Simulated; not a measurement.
Below: the magnon branches of MnTlF3, space group Cm.

Level of theory: PBEsol with U = 6 eV on Mn d; plane-wave spin-polarised DFT, collinear, PAW, exchange couplings from one run's states; PAW set soft_1. Run with cutoff 420 eV, 3×6×6 k-mesh, Fermi-Dirac occupations, smearing width 0.05 eV, search for lower states off, 3×6×6 mesh for the sums, bands up to c98, PAW set soft 1, starting moments 4.2 -4.2 0 0 0 0 0 0 0 0 μB. Functional: PBEsol with U = 6 eV on Mn d. The state is antiferromagnetic and need not be the lowest. Couplings at constrained moments. The cell is a computed entry of a database, at its computed volume; whether it is the phase that this substance takes at low temperature was not checked, so the results belong to this structure alone. The program's own search for lower states was off in the run that this rests on.

Adiabatic magnons with no anisotropy gap and no damping. The magnon branches at the labelled points (meV):

```csv
point,branch 1,branch 2
Γ,0.0,0.0
0.55 of the way,4.7,4.7
C,5.1,5.1
0.55 of the way,5.3,5.3
C2,5.1,5.1
0.45 of the way,4.8,4.8
Y2,4.6,4.6
0.45 of the way,3.8,3.8
Γ,0.0,0.0
0.45 of the way,3.5,3.5
M2,5.3,5.3
0.55 of the way,5.3,5.3
D,5.2,5.2
```

The magnon branches as a text plot (rows in meV; labels by their first letter):

```
    5.2 |        *** ************                      **********
    5.0 |       *   *            **
    4.8 |      *                   *                  *
    4.6 |                           ****
    4.3 |                               *
    4.1 |     *                          *           *
    3.9 |                                 *
    3.7 |
    3.4 |    *                             *        *
    3.2 |
    3.0 |                                          *
    2.8 |   *                               *
    2.6 |
    2.3 |                                    *    *
    2.1 |
    1.9 |  *
    1.7 |
    1.4 |                                     *  *
    1.2 |
    1.0 | *
    0.8 |                                      *
    0.6 |
    0.3 |
    0.1 |*                                      *
         Γ          C            C   Y          Γ        M      D
```

What are the main numbers here, and why do they look so?

On this path the spectrum ends at 5.33 meV (at M2). No branch goes negative on this path. Without anisotropy a common turn of all spins costs nothing, so the lowest branch starts at zero at Γ. It rises linearly in q, as in an antiferromagnet.

The run (SCF, exchange couplings and bands, from a saved state, PBEsol+U, spin-polarised, MnTlF3, 10 atoms, k-mesh 3×6×6, cutoff 420 eV) took 2.8 min on 4 threads of AMD EPYC 9R14 (Zen 4), shared host. The earlier runs whose files it reads are not counted.

[Logs and program files are shortened in this print: banners, set-up blocks, solver, clock and traceback lines can be left out without a mark of their own.]

[Logs are printed without paths, hosts, clocks, repeated set-up lines and the standing remarks that a program may print on its own settings, such as how far it seeks lower states.]

[Hosts, paths, dates, database ids (printed as entryN), source tags and the programs' standing remarks are cut or masked in the printed files.]

[Where a cell is said to come from a database of computed structures, the database is the Materials Project.]
